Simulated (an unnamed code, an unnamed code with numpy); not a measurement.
# AgBr: photoexcited carriers and the lattice, part 3 of 3

What does a dense electron–hole plasma do to the lattice of AgBr? The cell was relaxed beforehand at this level; its volume lies 9.8 % under that of the starting entry.

unnamed code; DFT LDA, scalar-relativistic, plane waves, PAW.

So far. Step 4 (Phonons, excited electrons 0 e/cell): The highest branch reaches 163 cm⁻¹ on this path, between K and Γ. The lowest value on the path is -2.3 cm⁻¹ between Γ and X (imaginary, drawn negative). Step 8 (Phonons, excited electrons 0.08 e/cell): On this path the spectrum ends at 162 cm⁻¹ (between K and Γ). No branch goes imaginary on this path. The relaxed cell has a = 6.029 Å (conventional setting).

## 9. Self-consistent run, excited carriers

input.yaml

```yaml
crystal:
  lattice:
    - [0.0, 3.0143333333, 3.0143333333]
    - [3.0143333333, 0.0, 3.0143333333]
    - [3.0143333333, 3.0143333333, 0.0]
  atoms:
    - { symbol: Ag, position: [0.0, 0.0, 0.0] }
    - { symbol: Br, position: [0.25, 0.25, 0.25] }
kpoints:
  mp_grid: { grid: [10, 10, 10] }
hamiltonian:
  xc: lda
scf:
  occupations: { method: fermi_dirac, width: 0.026, conduction_electrons: 0.2 }
  n_extra_bands: 8
output:
  forces: true
  stress: true
  eigenvalues: true
  populations: true
```

Command:

```bash
dft run input.yaml --threads 4 --pin off --max-ram 8192MiB --backend cpu --events-out ev --progress --plain --runs-dir out
```

Numbers of over 12 decimals in the logs are rounded to 6 here.

Output:

```text
[...]
Crystal: 2 atoms, lattice volume = 54.778 Å³
Basis set: ecut = 420 eV, 1067 PW (Γ)
Bands: 22, of which v1, the nominal top of the filled ones, is band 13 counted from 1 (12 counted from 0)
Symmetry: 24 space group operations
[...]
k-points: 47 of 1000 (time reversal used)
[...]
k-point 1: bands = [... 9 lower, 3.0007, 5.4232, 5.8442, 5.8442, 7.2213, 12.7086, 13.1098, 13.1098, ... 5 higher]
  k-point 2: bands = [... 9 lower, 2.9978, 4.6831, 5.6645, 5.6645, 7.9899, 12.2993, 13.3542, 13.3542, ... 5 higher]
  k-point 46: bands = [... 9 lower, 3.2718, 3.3155, 3.6781, 4.4172, 11.2461, 11.3148, 13.4623, 13.9504, ... 5 higher]
--- Löwdin populations: 2 sites ---
  site symbol       q [e]
     0     Ag     18.5408
     1     Br      7.3263
  spilling = 0.005110 (of n_electrons = 26.000000)
[key lines of the parts left out:]
SCF converged after 7 iterations
Free energy (F): -10151.949464 eV
Fermi energy:    7.113232 (holes 5.589858, electrons 8.636605) eV
P = ⅓ Tr σ = 0.2950 GPa (2.950 kbar)
```

The job ended after 1.3 s (4 threads of Arm Neoverse V2, shared host; peak memory 0.34 GiB).

## 10. Phonons, excited electrons 0.2 e/cell

input.yaml, the sections that differ from step 9:

```yaml
output:
  eigenvalues: true
phonons:
  method: fd
  supercell: [2, 2, 2]
  temperatures: { t_max: 1000, t_step: 50 }
  qpath:
    path:
      - [[0.0, 0.0, 0.0], [-0.5, -0.5, 0.0], [-0.375, -0.375, 0.25]]
      - [[-0.375, 0.0, 0.375], [0.0, 0.0, 0.0], [0.0, 0.0, 0.5], [-0.5, -0.25, 0.25], [-0.5, -0.5, 0.0]]
    npoints: 10
# crystal, kpoints, hamiltonian, scf: as in step 9
```

Output:

```text
[...]
Crystal: 2 atoms, lattice volume = 54.778 Å³
Basis set: ecut = 420 eV, 1067 PW (Γ)
Bands: 22, of which v1, the nominal top of the filled ones, is band 13 counted from 1 (12 counted from 0)
Symmetry: 24 space group operations
k-points: 47 of 1000 (time reversal used)
[...]
k-point 9: bands = [... 9 lower, -47.9311, -47.9311, -47.9311, -47.9310, -47.9310, -47.9310, -47.9309, -47.9308, ... 159 higher]
[...]
ASR residual: 3.660e-5 → 0.000e0 eV/Å²; symmetrization residual: 1.747e-5 eV/Å²
  largest component of a force at the reference: 2.9e-17 eV/Å
  ASR residual per site (eV/Å²): 3.66e-5 3.19e-5
  Γ frequencies (cm⁻¹): 0.00 0.00 0.00 136.03 136.03 136.03
[...]
[key lines of the parts left out:]
SCF converged after 2 iterations
Free energy (F): -81215.595713 eV
Fermi energy:    7.113283 (holes 5.589922, electrons 8.636644) eV
```

The job ended after 99 s (4 threads; peak memory 2.4 GiB; 6.5 min of CPU time).

## 11. The series

This step: DFT LDA, scalar-relativistic, plane waves, PAW (unnamed code with numpy post-processing).

At the cell of the ground state; adiabatic phonons, no LO-TO term. Series, by row:

```
x electrons a cell held in the conduction bands (e/cell)  carriers (cm^-3)  pressure change (GPa)  gap between the band sets (eV)  Fermi level - valence top (eV)  largest force component (eV/Å)  highest Γ mode (cm⁻¹)  lowest optical Γ mode (cm⁻¹)  lowest mode off Γ (cm⁻¹)
                                                       0                 0                 -0.003                          0.6766                               -                               0                  128.1                         128.1                      13.2
                                                    0.02           3.65e20                 -0.024                          0.6887                               -                               0                  126.2                         126.2                        14
                                                    0.08           1.46e21                  0.011                          0.7238                               -                               0                  131.1                         131.1                      15.6
                                                     0.2           3.65e21                  0.291                          0.7937                               -                               0                    136                           136                      16.2
```

Table of frequency by x electrons a cell held in the conduction bands:

| x electrons a cell held in the conduction bands (e/cell) | highest Γ mode (cm⁻¹) | lowest optical Γ mode (cm⁻¹) | lowest mode off Γ (cm⁻¹) |
| --- | --- | --- | --- |
| 0.0000 | 128 | 128 | 13.2 |
| 0.0200 | 126 | 126 | 14 |
| 0.0800 | 131 | 131 | 15.6 |
| 0.2000 | 136 | 136 | 16.2 |

## 12. Outcome

```
x electrons a cell held in the conduction bands (e/cell), first and last : 0 and 0.2
carriers (cm^-3), first and last                                         : 0 and 3.65e21
pressure change (GPa), first and last                                    : -0.003 and 0.291
gap between the band sets (eV), first and last                           : 0.6766 and 0.7937
highest Γ mode (cm⁻¹), first and last                                    : 128.1 and 136
lowest optical Γ mode (cm⁻¹), first and last                             : 128.1 and 136
lowest mode off Γ (cm⁻¹), first and last                                 : 13.2 and 16.2
```

**Reading.** With 0.2 excited electrons a cell the highest zone-centre frequency rises by 6.2 %. The highest zone-centre frequency goes from 128 to 136 cm⁻¹ at the last point. The lowest frequency off the zone centre on the q-mesh goes from 13 to 16 cm⁻¹ at the last point. At the last point the carriers raise the mean pressure on the clamped cell by 0.3 GPa. Frequencies are ranked by size, not followed by pattern, so where modes cross a single mode can soften far more than these figures show. The ions stay at their ground-state places. The gap column is the Kohn–Sham value and leaves out the change in screened exchange among the carriers. Electrons and holes keep separate Fermi levels, as after a light pulse and before recombination. Spin–orbit coupling is left out, which can shift and split bands of the heavier elements.

[Launcher and loader lines and one remark on files are left out of these logs.]

[Logs are printed without paths, hosts, clocks, repeated set-up lines and the standing remarks that a program may print on its own settings, such as how far it seeks lower states.]

[Hosts, paths, dates, database ids (printed as entryN), source tags and the programs' standing remarks are cut or masked in the printed files.]
